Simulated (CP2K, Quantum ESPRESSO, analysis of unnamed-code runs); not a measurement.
## Levels of N_O in SnO2 (P4_2/mnm), rung by rung (CP2K)

We place the charge-transition levels of N_O in SnO2 (P4_2/mnm) with atom-centred orbitals, then repeat the energies at other levels of method to see what holds. Model: a cell of 72 host atoms with 1 O taken out and 1 N put in.

Program: CP2K 2026.2. Level of theory: CP2K Gaussian and plane waves DFT, PBEsol, SR-DZVP basis, GTH potentials; charged supercells in a uniform background, point-charge correction with alignment at far sites; energies and band edges count from a defect-free reference that was run again at each level. Results are calculated unless marked as measured.

**What experiment says.**

“Tunable Transparent Conductors Based on SnO2: Theoretical and Experimental Studies of Codoping” (2024, pmc:11656248) quotes from earlier work for SnO2, rutile (undoped SnO2, value from earlier experiment): band gap (band gap of undoped SnO2, quoted experimental value) about 3.6 eV [Literature value quoted in passing in the theory part as a benchmark; sample form …].

**1. The structure**

The cell holds 72 atoms: 24 Sn, 47 O and 1 N. Its edges and angles: a = 9.530 Å, b = 9.530 Å, c = 9.622 Å, α = 90.0°, β = 90.0°, γ = 90.0°. It derives from SnO2 (space group P4_2/mnm). Nearest the centre at fractional (0.402, 0.596, 0.501): N28 at 0.00 Å, Sn25 at 2.09 Å, Sn68 at 2.10 Å, Sn62 at 2.10 Å, O45 at 2.62 Å, O29 at 2.94 Å, O12 at 2.94 Å, O18 at 2.95 Å.

Known beforehand: the electronic dielectric constant, (4.78, 4.78, 4.97), and the static one, (13.78, 13.78, 10.42), from a response run on this crystal (DFPT, PBEsol, Quantum ESPRESSO) at that run's own cell.

The cell's shortest repeat is 9.5 Å.

The lattice is that of the generated start and is not relaxed at this level, so the cell is under some stress. The defect cells started from host positions that belonged to a slightly different cell and were relaxed from there (far atoms can keep part of that offset, which is not corrected); the defect-free reference was therefore run again, with its atoms relaxed in this cell from the symmetric sites after random displacements of about 0.02 Å, and all energies, band edges, site potentials and the largest displacements by state count from it. The distances above are those of the first positions.

**2. Band edges**

Levels are counted from the valence top, which comes from the defect-free supercell, zone centre alone; the energy of the host comes from the defect-free supercell at the defects' own k-points, so that the host's part of the sampling error cancels.

The reference run again (same program, basis, grids and k-point as the defect cells; input and log not shown here) gives a total energy of -23162.550 eV, 3.817 eV below the mismatched cell, a highest filled level at 4.792 eV and a lowest empty one at 5.567 eV on its own zero.

The gap at this level is 0.78 eV. The plane-wave run of the sampling test gives 0.91 eV with the same functional, on its own k-points and positions; whether basis, potentials, k-points or positions make the difference was not traced.

Test of the sampling: at the zone centre alone the host's energy lies 17 meV an atom above its value on a dense mesh of the primitive cell, both taken in plane waves, close enough for the relaxations, while formation energies at this sampling may be off by a tenth of an eV or more.

**3. Relaxing each charge state**

Each state starts from the atoms near the defect displaced at random, so that no symmetry of the ideal site is imposed. An odd electron count needs spin polarisation, and the total moment is held fixed to keep the state apart from its neighbours in spin. Charge 0 is shown in full.

defect.inp

```
&GLOBAL
  PROJECT defect
  RUN_TYPE GEO_OPT
  PRINT_LEVEL LOW
&END GLOBAL
&FORCE_EVAL
  METHOD QS
  &DFT
    BASIS_SET_FILE_NAME BASIS_MOLOPT
    POTENTIAL_FILE_NAME GTH_POTENTIALS
    UKS T
    MULTIPLICITY 2
    &MGRID
      CUTOFF 500
      REL_CUTOFF 45
      NGRIDS 5
    &END MGRID
    &QS
      METHOD GPW
      EPS_DEFAULT 1.0E-10
      EXTRAPOLATION USE_PREV_P
    &END QS
    &SCF
      SCF_GUESS ATOMIC
      EPS_SCF 1.0E-5
      MAX_SCF 150
      ADDED_MOS 16 16
      CHOLESKY OFF
      EPS_EIGVAL 1.0E-7
      &DIAGONALIZATION ON
        ALGORITHM STANDARD
      &END DIAGONALIZATION
      &MIXING ON
        METHOD BROYDEN_MIXING
        ALPHA 0.2
        BETA 1.5
        NBUFFER 8
      &END MIXING
      &SMEAR ON
        METHOD FERMI_DIRAC
        ELECTRONIC_TEMPERATURE [K] 116.045
        FIXED_MAGNETIC_MOMENT 1
      &END SMEAR
    &END SCF
    &XC
      &XC_FUNCTIONAL
        &GGA_X_PBE_SOL
        &END GGA_X_PBE_SOL
        &GGA_C_PBE_SOL
        &END GGA_C_PBE_SOL
      &END XC_FUNCTIONAL
    &END XC
    &PRINT
      &KPOINTS ON
      &END KPOINTS
      &MULLIKEN ON
        &EACH
          QS_SCF 0
          GEO_OPT 0
          CELL_OPT 0
          MD 0
        &END EACH
        ADD_LAST NUMERIC
      &END MULLIKEN
      &MO ON
        ENERGIES T
        OCCUPATION_NUMBERS T
        &EACH
          QS_SCF 0
          GEO_OPT 0
          CELL_OPT 0
          MD 0
        &END EACH
        ADD_LAST NUMERIC
      &END MO
      &E_DENSITY_CUBE ON
        STRIDE 2 2 2
        &EACH
          QS_SCF 0
          GEO_OPT 0
          CELL_OPT 0
          MD 0
        &END EACH
        ADD_LAST NUMERIC
      &END E_DENSITY_CUBE
      &V_HARTREE_CUBE ON
        STRIDE 2 2 2
        &EACH
          QS_SCF 0
          GEO_OPT 0
          CELL_OPT 0
          MD 0
        &END EACH
        ADD_LAST NUMERIC
      &END V_HARTREE_CUBE
    &END PRINT
  &END DFT
  &SUBSYS
    &CELL
      A 9.5296360000 0.0000000000 0.0000000000
      B 0.0000000000 9.5296360000 0.0000000000
      C 0.0000000000 0.0000000000 9.6224994000
      PERIODIC XYZ
    &END CELL
    &COORD
      Sn  2.3569346667 2.3731520694 1.5538799306
      Sn  -0.0424703333 -0.0460779306 -0.0973150694
      O   0.8865816667 3.8622940694 1.5423259306
      O   3.8202516667 0.8783390694 1.5418909306
      O   1.4348086667 1.4427070694 -0.0853460694
      O   3.2903126667 3.2966510694 -0.0850080694
      Sn  2.3787807267 2.3695829831 4.8790429575
      Sn  -0.0419473333 -0.0454579306 3.1826549306
      O   0.9125912203 3.8898140354 4.7920481975
      O   3.8208886667 0.8795110694 4.8221219306
      O   1.4346306667 1.4430370694 3.1946309306
      O   3.2756446289 3.3411062208 3.1893139218
      Sn  2.3573296667 2.3730230694 8.1139739306
      Sn  -0.0414393333 -0.0454719306 6.4621509306
      O   0.8856826667 3.8606980694 8.1028009306
      O   3.8200866667 0.8784050694 8.1016219306
      O   1.4330496667 1.4435660694 6.4740329306
      O   3.2582818970 3.2608844401 6.4971266225
      Sn  2.3969656567 7.1301433141 1.5773474256
      Sn  -0.0495013333 4.7801080694 -0.0966500694
      O   0.8876456667 8.6474510694 1.5422639306
      O   3.8986658008 5.7377775211 1.5035815417
      O   1.4567406667 6.2303590694 -0.0826950694
      O   3.3033746667 8.0868140694 -0.0830710694
      Sn  2.4141634983 7.1827407212 4.8521134645
      Sn  -0.0107003900 4.8079841405 3.1986294271
      O   0.9293693500 8.6347583238 4.7986583419
      N   3.8067741920 5.6553662716 4.8612739223
      O   1.4813635829 6.2736823013 3.1963631503
      O   3.3324237500 8.0421957470 3.1894765033
      Sn  2.4008281172 7.1410577631 8.1474361464
      Sn  -0.0872125475 4.7920030003 6.4331454537
      O   0.8873726667 8.6472030694 8.1016049306
      O   3.8879313150 5.7538138719 8.1356655195
      O   1.4970587195 6.2119482068 6.4980867468
      O   3.3539992905 8.0809640555 6.4682835309
      Sn  7.1771496667 2.3628770694 1.5571649306
      Sn  4.7598206667 -0.0363959306 -0.0966010694
      O   5.6378377491 3.7862340225 1.5521232100
      O   8.6613156667 0.8836410694 1.5422669306
      O   6.2421386667 1.4415660694 -0.0817510694
      O   8.0964386667 3.3019380694 -0.0814940694
      Sn  7.1772086667 2.3618560694 4.8369829306
      Sn  4.7373788494 -0.0752591474 3.2046205446
      O   5.7191832510 3.8320274114 4.8371941995
      O   8.6613746667 0.8833460694 4.8218659306
      O   6.2426436667 1.4412860694 3.1972749306
      O   8.0971056667 3.3019660694 3.1979789306
      Sn  7.1771456667 2.3617250694 8.1167169306
      Sn  4.7805666687 0.0028609154 6.4394064643
      O   5.6292638701 3.8343842992 8.1025847264
      O   8.6614126667 0.8835420694 8.1022559306
      O   6.2427586667 1.4407480694 6.4772209306
      O   8.0963216667 3.3018730694 6.4780799306
      Sn  7.1651766667 7.1761890694 1.5555389306
      Sn  4.7726776667 4.7650420694 -0.0957230694
      O   5.6803256667 8.6490590694 1.5429559306
      O   8.6658936667 5.7181870694 1.5428659306
      O   6.2567366667 6.2318250694 -0.0847280694
      O   8.0979846667 8.0998630694 -0.0846990694
      Sn  7.1277578345 7.2074602133 4.8279225132
      Sn  4.7502617692 4.7431312108 3.2263492079
      O   5.6695621192 8.6141123754 4.7865156145
      O   8.6665386667 5.7181510694 4.8223079306
      O   6.2782455936 6.2484975901 3.2385457458
      O   8.0980766667 8.0996840694 3.1952699306
      Sn  7.1661956667 7.1770530694 8.1143819306
      Sn  4.8032663798 4.7964505911 6.4472950266
      O   5.6793596667 8.6485930694 8.1018659306
      O   8.6661416667 5.7183940694 8.1015189306
      O   6.2911018570 6.2584751206 6.4925324089
      O   8.0986716667 8.0998410694 6.4750839306
    &END COORD
    &KIND Sn
      BASIS_SET DZVP-MOLOPT-SR-GTH-q4
      POTENTIAL GTH-PBE-q4
    &END KIND
    &KIND O
      BASIS_SET DZVP-MOLOPT-SR-GTH-q6
      POTENTIAL GTH-PBE-q6
    &END KIND
    &KIND N
      BASIS_SET DZVP-MOLOPT-SR-GTH-q5
      POTENTIAL GTH-PBE-q5
    &END KIND
    &PRINT
      &ATOMIC_COORDINATES ON
      &END ATOMIC_COORDINATES
      &CELL ON
      &END CELL
    &END PRINT
  &END SUBSYS
  &PRINT
    &FORCES ON
    &END FORCES
  &END PRINT
&END FORCE_EVAL
&MOTION
  &GEO_OPT
    OPTIMIZER BFGS
    MAX_ITER 80
    MAX_FORCE [eV*angstrom^-1] 0.04
    RMS_FORCE [eV*angstrom^-1] 0.04
    MAX_DR 5.0E-2
    RMS_DR 3.0E-2
  &END GEO_OPT
  &PRINT
    &TRAJECTORY ON
    &END TRAJECTORY
    &CELL ON
    &END CELL
    &FORCES ON
    &END FORCES
    &RESTART OFF
    &END RESTART
    &RESTART_HISTORY OFF
    &END RESTART_HISTORY
  &END PRINT
&END MOTION
```

On the command line:

```console
$ OMP_NUM_THREADS=1 cp2k.psmp -i defect.inp -o defect.out
```

Numbers of over 12 decimals in the logs are rounded to 6 here.

Output:

```text
CP2K| version string:                                       CP2K version 2026.2
 CP2K| Input file name                                                defect.inp

[...]
GLOBAL| Basis set file name                                        BASIS_MOLOPT
 GLOBAL| Potential file name                                      GTH_POTENTIALS
[...]
GLOBAL| Project name                                                     defect
 GLOBAL| Run type                                                        GEO_OPT
[...]
GLOBAL| Total number of message passing processes                             1
 GLOBAL| Number of threads for this process                                    1
[...]
CELL| Volume [angstrom^3]:                                           873.857298
 CELL| Vector a [angstrom]:       9.530     0.000     0.000   |a| =     9.529636
 CELL| Vector b [angstrom]:       0.000     9.530     0.000   |b| =     9.529636
 CELL| Vector c [angstrom]:       0.000     0.000     9.622   |c| =     9.622499
 CELL| Angle (b,c), alpha [degree]:                                    90.000000
 CELL| Angle (a,c), beta  [degree]:                                    90.000000
 CELL| Angle (a,b), gamma [degree]:                                    90.000000
 CELL| Numerically orthorhombic:                                             YES
 CELL| Periodicity                                                           XYZ

[...]
TOTAL NUMBERS AND MAXIMUM NUMBERS

  Total number of            - Atomic kinds:                                   3
                             - Atoms:                                         72
                             - Shell sets:                                    72
                             - Shells:                                       360
                             - Primitive Cartesian functions:                360
                             - Cartesian basis functions:                   1008
                             - Spherical basis functions:                    936

  Maximum angular momentum of- Orbital basis functions:                        2
                             - Local part of the GTH pseudopotential:          2
                             - Non-local part of the GTH pseudopotential:      4

 MODULE QUICKSTEP: ATOMIC COORDINATES IN ANGSTROM

   Atom Kind Element         X             Y             Z       Z(eff)     Mass
[... as in the input ...]

 SCF PARAMETERS         Density guess:                                    ATOMIC
                        --------------------------------------------------------
                        max_scf:                                             150
                        max_scf_history:                                       0
                        max_diis:                                              4
                        --------------------------------------------------------
                        eps_scf:                                        1.00E-05
                        eps_scf_history:                                0.00E+00
                        eps_diis:                                       1.00E-01
                        eps_eigval:                                     1.00E-07
                        --------------------------------------------------------
                        level_shift [a.u.]:                             0.000000
                        added MOs                                        16   16
                        --------------------------------------------------------
                        Mixing method:                            BROYDEN_MIXING
                                                charge density mixing in g-space
                        --------------------------------------------------------
                        Smear method:                                FERMI_DIRAC
                        Electronic temperature [K]:                        116.0
[...]
Number of molecular orbitals:                                               207

 Number of orbital functions:                                                936
 Number of independent orbital functions:                                    936

 SCF WAVEFUNCTION OPTIMIZATION

  Step     Update method    Convergence         Total energy    Change
  ------------------------------------------------------------------------------
[...]
2 Broy./Diag. 0.20E+00     0.00001811      -845.0504633296 -1.52E-04
     3 Broy./Diag. 0.20E+00     0.00003336      -845.0504061123  5.72E-05
     4 Broy./Diag. 0.20E+00     0.00000414      -845.0503400513  6.61E-05

  *** SCF run converged in     4 steps ***

  Electronic density on regular grids:       -382.9999999979        0.0000000021
  Core density on regular grids:              382.9999999499       -0.0000000501
  Total charge density on r-space grids:       -0.0000000480
  Total charge density g-space grids:          -0.0000000480

  Overlap energy of the core charge distribution:               1.95389e-06
  Self energy of the core charge distribution:              -2155.630947
  Core Hamiltonian energy:                                    604.987552
  Hartree energy:                                             898.527225
  Exchange-correlation energy:                               -192.934172
  Electronic entropic energy:                                  -0.000000
  Fermi energy:                                                 0.195676

  Total energy:                                              -845.050340
  Total energy (extrapolated to T->0):                       -845.050340

 MO| ALPHA EIGENVALUES AND OCCUPATION NUMBERS
 MO|
 MO|  Index      Eigenvalue [a.u.]        Eigenvalue [eV]             Occupation
 [... lower levels ...]
 MO|    183               0.147043               4.001243               1.000000
 MO|    184               0.147101               4.002829               1.000000
 MO|    185               0.149018               4.054986               1.000000
 MO|    186               0.151854               4.132148               1.000000
 MO|    187               0.152251               4.142955               1.000000
 MO|    188               0.153552               4.178365               1.000000
[...]
MO| Sum:                                                             192.000000
 MO| E(Fermi):            0.195380 a.u.          5.316555 eV
 MO| Band gap:            0.030900 a.u.          0.840830 eV

 MO| BETA EIGENVALUES AND OCCUPATION NUMBERS
 MO|
 MO|  Index      Eigenvalue [a.u.]        Eigenvalue [eV]             Occupation
 [... lower levels ...]
[...]
MO|    205               0.352214               9.584243               0.000000
 MO|    206               0.383523              10.436194               0.000000
 MO|    207               0.383580              10.437738               0.000000
 MO| Sum:                                                             191.000000
 MO| E(Fermi):            0.195972 a.u.          5.332669 eV
 MO| Band gap:            0.033230 a.u.          0.904232 eV

  Integrated spin density:                                          1.0000000000
  Integrated absolute spin density:                                 1.1241348882

 The sum of alpha and beta density is written in Cube    file format to the file:

 defect-ELECTRON_DENSITY-1_12.cube

 The spin density is written in Cube    file format to the file:

 defect-SPIN_DENSITY-1_12.cube

 !-----------------------------------------------------------------------------!
                     Mulliken Population Analysis

 #  Atom  Element  Kind  Atomic population (alpha,beta) Net charge  Spin moment
       1     Sn       1         1.156942     1.157196     1.685862    -0.000254
       2     Sn       1         1.155839     1.156196     1.687966    -0.000357
       3     O        2         3.422315     3.422237    -0.844553     0.000078
       4     O        2         3.423040     3.419572    -0.842612     0.003468
       5     O        2         3.422650     3.422367    -0.845017     0.000283
       6     O        2         3.421547     3.421635    -0.843183    -0.000088
[...]
70     O        2         3.423038     3.419133    -0.842170     0.003905
      71     O        2         3.429535     3.410715    -0.840251     0.018820
      72     O        2         3.422746     3.422377    -0.845122     0.000369
 # Total charge and spin      192.000000   191.000000    -0.000000     1.000000

 !-----------------------------------------------------------------------------!

 ENERGY| Total FORCE_EVAL ( QS ) energy [hartree]           -845.050340
```

Elapsed: 64 min, on 1 thread of Arm Neoverse V2, shared host; peak memory 2.9 GiB.

The trajectory file begins after the first move, so step 0 below is not the start; the moves count from the displaced start. The last entry is the final structure solved once more.

Step by step:

| step | energy less that of the first step (eV) |
| --- | --- |
| 0 | 0.0000 |
| 1 | -0.5686 |
| 2 | -0.6987 |
| 3 | -0.7222 |
| 4 | -0.7322 |
| 5 | -0.7354 |
| 6 | -0.7375 |
| 7 | -0.7391 |
| 8 | -0.7404 |
| 9 | -0.7414 |
| 10 | -0.7425 |
| 11 | -0.7435 |
| 12 | -0.7443 |

The atoms that moved most (Å, the mean shift of all atoms taken out):

```csv
atom,dx,dy,dz,length
Sn31,-0.005,-0.004,-0.126,0.127
Sn2,0.062,0.037,0.095,0.120
Sn20,0.043,-0.008,0.103,0.112
O33,0.038,-0.050,-0.091,0.111
O34,-0.008,-0.048,-0.097,0.108
O18,0.050,0.044,-0.083,0.106
Sn38,-0.001,0.041,0.096,0.105
Sn56,0.009,0.002,0.101,0.101
```

Neighbours of N28 at the end:

```csv
atom,distance (Å)
Sn25,2.086
Sn62,2.099
Sn68,2.100
O45,2.658
O35,2.907
O29,2.910
O36,2.932
O65,2.933
O71,2.937
O18,2.938
O12,2.939
O30,2.939
```

Energies on the run's own zero. States near gap, by row:

```csv
spin,k,band,energy (eV),filled by count
up,0,188,4.178,1
up,0,189,4.191,1
up,0,190,4.207,1
up,0,191,4.263,1
up,0,192,4.795,1
up,0,193,5.635,0
up,0,194,8.843,0
up,0,195,8.85,0
up,0,196,8.913,0
down,0,187,4.19,1
down,0,188,4.213,1
down,0,189,4.233,1
down,0,190,4.361,1
down,0,191,4.747,1
down,0,192,5.652,0
down,0,193,5.875,0
down,0,194,8.853,0
down,0,195,8.877,0
```

The states that were run, at the zone centre alone, on 1 thread of Arm Neoverse V2, shared host:

| charge | moment (μB) | outcome | structures computed | largest displacement of a host atom from its site (Å) | lowest empty less highest filled level (eV) | time |
| --- | --- | --- | --- | --- | --- | --- |
| −1 | 0 | converged | 11 | 0.11 | 0.13 | 33 min |
| 0 | 1 | converged | 13 | 0.06 | 0.84 | 64 min |

Against the host's sites the lattice moves most at charge −1 (0.11 Å); the smallest move among the states is 0.06 Å.

(Part 1 of 2 ends here.)

[Logs are printed without paths, hosts, clocks, repeated set-up lines and the standing remarks that a program may print on its own settings, such as how far it seeks lower states.]

[Hosts, paths, dates, database ids (printed as entryN), source tags and the programs' standing remarks are cut or masked in the printed files.]

[For some hosts the program warned that the k-mesh of the response run may be too coarse for force constants and the static dielectric constant; such warnings are not shown here.]

[Charge tables in the logs are Mulliken or Hirshfeld populations, whose sizes and signs can differ; where basis functions stand at a vacancy, SIESTA counts their charge against the missing atom's valence.]

[In relaxation paths of CP2K, step 0 can be the structure after the first move, since the trajectory file begins there, and the last row can be the final structure solved once more.]

[This study's Quantum ESPRESSO runs used version 7.5.]
